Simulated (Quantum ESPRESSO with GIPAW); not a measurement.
**11B and 15N NMR of BN, calculated**

Wanted: NMR shieldings for each site of BN.

Main program and level: Quantum ESPRESSO with GIPAW 8.0dev (patched build); DFT, PBEsol, plane-wave PAW (pslibrary 1.0.0 recipes), scalar-relativistic, GIPAW; a patched development version of the program.

## Step 1: Set-up

Symmetry: R3m, No. 160, trigonal system. Conventional cell: a = 2.502 Å, b = 2.502 Å, c = 10.119 Å, α = 90.00°, β = 90.00°, γ = 120.00°. Nearest to N lie 3 B at 1.44 Å. B has 3 N at 1.44 Å nearest. Farther neighbours and most contacts between anions are not listed.

Coordinates:

```cif
data_structure
_symmetry_space_group_name_H-M 'R3m:H'
_symmetry_Int_Tables_number 160
_cell_length_a 2.5022
_cell_length_b 2.5022
_cell_length_c 10.1188
_cell_angle_alpha 90.000
_cell_angle_beta 90.000
_cell_angle_gamma 120.000
_cell_volume 54.87
loop_
_atom_site_label
_atom_site_type_symbol
_atom_site_symmetry_multiplicity
_atom_site_Wyckoff_symbol
_atom_site_fract_x
_atom_site_fract_y
_atom_site_fract_z
_atom_site_occupancy
N1 N 3 a 0.00000 0.00000 0.33276 1
B1 B 3 a 0.66667 0.33333 0.33300 1
```

The cell is a computed entry of the Materials Project; it need not be the form that is stable at ambient conditions.

A relaxation of the atoms beforehand (Quantum ESPRESSO with GIPAW) moved none by more than 0.003 Å.

## Step 2: Self-consistent run

The shielding is a linear response of the occupied states, which this run provides. It is converged far beyond what an energy needs, since the response uses the wavefunctions themselves. No empty states are asked for: the response is solved without them. The mesh has a spacing of 0.33 Å⁻¹ at most. The PAW files were made with ld1.x from the pslibrary 1.0.0 recipes, with GIPAW reconstruction switched on.

scf.in

```
&control
  calculation = 'scf'
  prefix = 'x'
  outdir = './tmp/'
  pseudo_dir = './'
/
&system
  ibrav = 0
  nat = 2
  ntyp = 2
  ecutwfc = 55
  ecutrho = 340
  nbnd = 4
/
&electrons
  conv_thr = 1.0d-10
  mixing_beta = 0.7
  electron_maxstep = 100
/
ATOMIC_SPECIES
  N 14.007 N.pbesol-n-kjpaw_psl.1.0.0-gipaw.UPF
  B 10.810 B.pbesol-n-kjpaw_psl.1.0.0-gipaw.UPF
CELL_PARAMETERS angstrom
  1.25112178 0.72233550 3.37293440
  -1.25112178 0.72233550 3.37293440
  0.00000000 -1.44467100 3.37293440
ATOMIC_POSITIONS crystal
  N 0.66723820 0.66723820 0.66723820
  B 0.00032880 0.00032880 0.00032880
K_POINTS automatic
  9 9 9 0 0 0
```

Launch:

```sh
> mpirun -np 4 pw.x -nk 4 -in scf.in > scf.out
```

Output:

```text
[...]
as large as its charge; the limit is 4.5
     Functions over the limit replaced by smooth ones with the moment of the charge, as mend_augmentation asks: 2
     This moves results (see INPUT_PW). Waves and levels in the save fit builds from 8.0dev_s219 on
     using ibrav=0 with symmetry is DISCOURAGED, use correct ibrav instead

     bravais-lattice index     =            0
     lattice parameter (alat)  =       6.9340  a.u.
     unit-cell volume          =     123.4225 (a.u.)^3
     number of atoms/cell      =            2
     number of atomic types    =            2
     number of electrons       =         8.00
     number of Kohn-Sham states=            4
     kinetic-energy cutoff     =      55.0000  Ry
     charge density cutoff     =     340.0000  Ry
     scf convergence threshold =      1.0E-10
     mixing beta               =       0.7000
     number of iterations used =            8  plain     mixing
     Exchange-correlation= SLA-PW-PSX-PSC
                           (   1   4  10   8   0   0   0)
[...]
N                 5.00    14.00700     N ( 1.00)
     B                 3.00    10.81000     B ( 1.00)

      6 Sym. Ops. (no inversion) found
[...]
number of k points=    85
[...]
Dense  grid:    13063 G-vectors     FFT dimensions: (  45,  45,  45)

     Smooth grid:     6835 G-vectors     FFT dimensions: (  36,  36,  36)

     Check: negative core charge=   -0.000006

     Initial potential from superposition of free atoms

     starting charge       7.9997, renormalised to       8.0000
     Starting wfcs are    8 randomized atomic wfcs

     Self-consistent Calculation

     iteration #  1     ecut=    55.00 Ry     beta= 0.70
     Davidson diagonalization with overlap
     ethr =  1.00E-02,  avg # of iterations =  2.0

     total energy              =     -39.06424769 Ry
     estimated scf accuracy    <       0.38873805 Ry

     iteration #  2     ecut=    55.00 Ry     beta= 0.70
     Davidson diagonalization with overlap
     ethr =  4.86E-03,  avg # of iterations =  2.7

     total energy              =     -39.17581533 Ry
     estimated scf accuracy    <       0.16017006 Ry

     iteration #  3     ecut=    55.00 Ry     beta= 0.70
     Davidson diagonalization with overlap
     ethr =  2.00E-03,  avg # of iterations =  2.0

     total energy              =     -39.19656068 Ry
     estimated scf accuracy    <       0.00325456 Ry

[...]
negative rho (up, down):  8.098E-06 0.000E+00

[...]
total energy              =     -39.19917610 Ry
[...]
iteration # 16     ecut=    55.00 Ry     beta= 0.70
     Davidson diagonalization with overlap
     ethr =  1.48E-11,  avg # of iterations =  1.4

     total energy              =     -39.19917610 Ry
     estimated scf accuracy    <          5.9E-10 Ry

     iteration # 17     ecut=    55.00 Ry     beta= 0.70
     Davidson diagonalization with overlap
     ethr =  7.38E-12,  avg # of iterations =  2.0

     End of self-consistent calculation
     [one-electron energies left out]

!    total energy              =     -39.19917610 Ry
     total all-electron energy =      -158.766812 Ry
     estimated scf accuracy    <          3.4E-11 Ry

     The total energy is the sum of the following terms:
     one-electron contribution =      -8.26107476 Ry
     hartree contribution      =       8.40989936 Ry
     xc contribution           =      -8.72108813 Ry
     ewald contribution        =     -18.02076490 Ry
     one-center paw contrib.   =     -12.60614767 Ry

     convergence has been achieved in  17 iterations
[...]
JOB DONE.
```

The job ended after 5.8 s (4 MPI ranks of Arm Neoverse V2, shared host; peak memory 0.23 GiB).

It converged in 17 cycles to an estimated accuracy of 3e-11 Ry, on 85 irreducible k-points.

## Step 3: GIPAW: job nmr

A uniform field breaks periodicity, so gipaw.x applies it as a wave of small q and takes the limit. It solves for the first-order states, builds the induced current and gets the field at each nucleus by Biot–Savart; the PAW spheres add what the smooth waves miss near the nuclei. pawproj makes the reconstruction use the PAW data sets' own projectors.

nmr.in

```
&inputgipaw
  job = 'nmr'
  prefix = 'x'
  tmp_dir = './tmp/'
  restart_mode = 'from_scratch'
  verbosity = 'low'
  q_gipaw = 0.01
  spline_ps = .true.
  conv_threshold = 1.0d-11
  use_nmr_macroscopic_shape = .false.
  pawproj(1) = .true.
  pawproj(2) = .true.
/
```

Launch:

```sh
> mpirun -np 4 gipaw.x -in nmr.in > nmr.out
```

Output:

```text
[banner, memory and clock lines left out]
[a note of our patched build left out]

     Parallelizing q-star over 1 images

     IMPORTANT: XC functional enforced from input :
     Exchange-correlation= PBESOL
                           (   1   4  10   8   0   0   0)
     Any further DFT definition will be discarded
     Please, verify this is what you really want

     In N.pbesol-n-kjpaw_psl.1.0.0-gipaw.UPF the largest augmentation function (projectors 1 and 4, L = 1) is 9.4 times
     as large as its charge; the limit is 4.5
     Functions over the limit replaced by smooth ones with the moment of the charge, as in the saved run: 2

     Check: negative core charge=   -0.000006
[...]
WARNING: some symmetry operations do not permute x, y and z, so the susceptibility and the shape term are
     wrong: all shieldings move alike (in wurtzite BN nosym gave 13 and 6 ppm more at 3 and 6 points an axis).
     Run pw.x with nosym, and raise the mesh until the susceptibility stays

     alpha_pv=     35.4911 eV

     spline_ps is .false., expect some extrapolation errors

     q-space interpolation up to    66.00 Rydberg

     GIPAW job: nmr
     NMR macroscopic correction: no
[...]
Computing the magnetic susceptibility     isolve=0    ethr=  0.1000E-10
     Starting from scratch
     k-point #    1 of    85      pool #  1    cpu time:       0.3
[...]
End of magnetic susceptibility calculation

     f-sum rule (1st term):
            -7.7922         -0.0000         -0.0000
            -0.0000         -7.7922         -0.0000
             0.0000         -0.0000         -7.7880

     f-sum rule (2nd term):
            -0.1088          0.0000          0.0000
             0.0000         -0.1088         -0.0000
             0.0000          0.0000         -0.1130

     f-sum rule (should be    -7.9007):
            -7.9010         -0.0000         -0.0000
            -0.0000         -7.9010         -0.0000
             0.0000         -0.0000         -7.9010

[... susceptibilities left out ...]
     Contributions to the NMR chemical shifts: -------------------------------

     Macroscopic shape contribution in ppm:                    0.00
             0.0000          0.0000          0.0000
             0.0000          0.0000          0.0000
             0.0000          0.0000          0.0000

     Core contribution in ppm:

     Atom  1  N   pos: (  0.000000  0.000000  1.840038)  core sigma:         235.22
     Atom  2  B   pos: (  0.000000  0.000000  0.000907)  core sigma:         164.77

     Bare contribution in ppm:

     Atom  1  N   pos: (  0.000000  0.000000  1.840038)  bare sigma:          -0.42
[...]
Atom  2  B   pos: (  0.000000  0.000000  0.000907)  bare sigma:         -64.15
[...]
Diamagnetic contribution in ppm:

     Atom  1  N   pos: (  0.000000  0.000000  1.840038)  dia sigma:           7.39
[...]
Atom  2  B   pos: (  0.000000  0.000000  0.000907)  dia sigma:           3.37
[...]
Paramagnetic contribution in ppm:

     Atom  1  N   pos: (  0.000000  0.000000  1.840038)  para sigma:         -86.54
[...]
Atom  2  B   pos: (  0.000000  0.000000  0.000907)  para sigma:         -41.48
[...]
Paramagnetic US occ-occ contribution in ppm:

     Atom  1  N   pos: (  0.000000  0.000000  1.840038)  para_oo sigma:          -0.40
[...]
Atom  2  B   pos: (  0.000000  0.000000  0.000907)  para_oo sigma:          -0.28
[...]
Paramagnetic US L_R Q_R contribution in ppm:

     Atom  1  N   pos: (  0.000000  0.000000  1.840038)  para_lq sigma:         -49.69
[...]
Atom  2  B   pos: (  0.000000  0.000000  0.000907)  para_lq sigma:          -3.55
[...]
Total NMR chemical shifts in ppm: ---------------------------------------
     (adopting the Simpson convention for anisotropy and asymmetry)-----------

     Atom  1  N   pos: (  0.000000  0.000000  1.840038)  Total sigma:         105.55
            30.4697         -0.0000          0.0000
            -0.0000         30.4697         -0.0000
             0.0000          0.0000        255.7248

     N       1    anisotropy:    225.26    eta:    0.0000
[...]
Atom  2  B   pos: (  0.000000  0.000000  0.000907)  Total sigma:          58.68
            46.2052         -0.0000          0.0000
             0.0000         46.2052          0.0000
            -0.0000          0.0000         83.6273

     B       2    anisotropy:     37.42    eta:    0.0000
[...]
```

The job ended after 47 s (4 MPI ranks; peak memory 0.23 GiB).

The f-sum rule is met to 3.0e-4 of 7.9 (0.004 %). Converged shieldings require that this miss be small, but a small miss does not prove them. gipaw.x warns that with these symmetry operations the susceptibility and the shape term are unreliable; the other terms are not touched. This build smooths some augmentation functions of the files as it reads them, which, it says, moves results; by how much was not measured here.

From the symmetric part of each tensor, with principal values σ11 ≤ σ22 ≤ σ33: σ_iso is their mean, the span is σ33 − σ11 and the skew 3(σ_iso − σ22)/span. (gipaw.x prints an anisotropy in another convention.)

| site | atom no. | atoms in cell | σ_iso (ppm) | span (ppm) | skew |
| --- | --- | --- | --- | --- | --- |
| N | 1 | 1 | 105.6 | 225.3 | 1.00 |
| B | 2 | 1 | 58.7 | 37.4 | 1.00 |

The macroscopic shape term is switched off. For a spherical sample the valence susceptibility of this run would add about 9 ppm to every site, a rough estimate, since the susceptibility converges slowly and lacks part of the PAW terms, above all in hexagonal and trigonal cells. Differences within the crystal don't depend on it, but shieldings of different compounds can't be compared to better than a few ppm without it.

An axis of order three or more runs through N and B, so two principal values coincide and the skew is ±1. In this run the largest span is that of N (site symmetry 3m), with principal values 30.5, 30.5 and 255.7 ppm.

11B also has a quadrupolar coupling here. It is not given: on PAW files the efg job of this gipaw.x leaves out the augmentation charge of neighbouring atoms and can miss by tens of per cent.

## Step 4: From shieldings to shifts

Covalently bonded atoms count as neighbours within 1.18 times the sum of their radii. Otherwise a cation's neighbours lie within 1.2 times its shortest bond (1.3 for large cations, each anion's radius taken off where they differ), and an anion's are the cations that count it.

| site | atom no. | atoms in cell | surroundings | bonds (Å) | σ_iso (ppm) |
| --- | --- | --- | --- | --- | --- |
| N | 1 | 1 | bound to B3 | 1.445 | 105.6 |
| B | 2 | 1 | BN3 | 1.445 | 58.7 |

Simulated spectrum: 15N static powder, 14.1 T (60.9 MHz), lines broadened by 4.5 ppm; the axis counts ppm from the isotropic position of N, as −Δσ; rigid lattice, with dipolar and J couplings left out.

offset (ppm), intensity and a bar:
```
    102.1       0.00 
     93.4       0.00 
     84.8       0.01 
     76.1       0.60 ##################
     73.5       1.00 ##############################
     68.1       0.57 #################
     59.5       0.38 ###########
     50.8       0.30 #########
     42.8       0.26 ########
     34.1       0.23 #######
     25.5       0.21 ######
     17.5       0.19 ######
      8.8       0.18 #####
      0.1       0.17 #####
     -8.5       0.16 #####
    -16.5       0.15 #####
    -25.2       0.15 ####
    -33.9       0.14 ####
    -41.9       0.14 ####
    -50.5       0.13 ####
    -59.2       0.13 ####
    -67.2       0.12 ####
    -75.9       0.12 ####
    -84.5       0.12 ###
    -93.2       0.11 ###
   -101.2       0.11 ###
   -109.9       0.11 ###
   -118.5       0.11 ###
   -126.5       0.10 ###
   -135.2       0.10 ###
   -143.8       0.10 ###
   -151.8       0.02 #
   -160.5       0.00 
   -169.2       0.00 
   -177.2       0.00
```

Most prominent maxima (ppm: height): 73.5: 1.00.

## Step 5: Results

```yaml
11b_shielding_without_shape_term: 58.7 ppm
15n_shielding_without_shape_term: 105.6 ppm
```

11B has one site (BN3), with isotropic shielding 58.7 ppm (shape term left out). A shift needs a reference, δ = σ_ref − σ, fixed on measured compounds; for 11B of this kind at this level too few were at hand, or they scattered too widely about a line, so none is given. No sound run at another cutoff or mesh is at hand, so convergence rests on the f-sum rule and on experience with these files. This build of gipaw.x prints that it is not audited and that its numbers are no references by themselves. It also reports spline_ps as false although the input sets it; why was not traced.

[Banner, clock, file and message-heading lines were taken out of the pw.x and gipaw.x logs.]

[Logs are printed without paths, hosts, clocks, repeated set-up lines and the standing remarks that a program may print on its own settings, such as how far it seeks lower states.]

[Hosts, paths, dates, database ids (printed as entryN), source tags and the programs' standing remarks are cut or masked in the printed files.]

[Where no reference line passes its bar on scatter, no shift is given, so a measured shift of this compound may stand uncompared.]
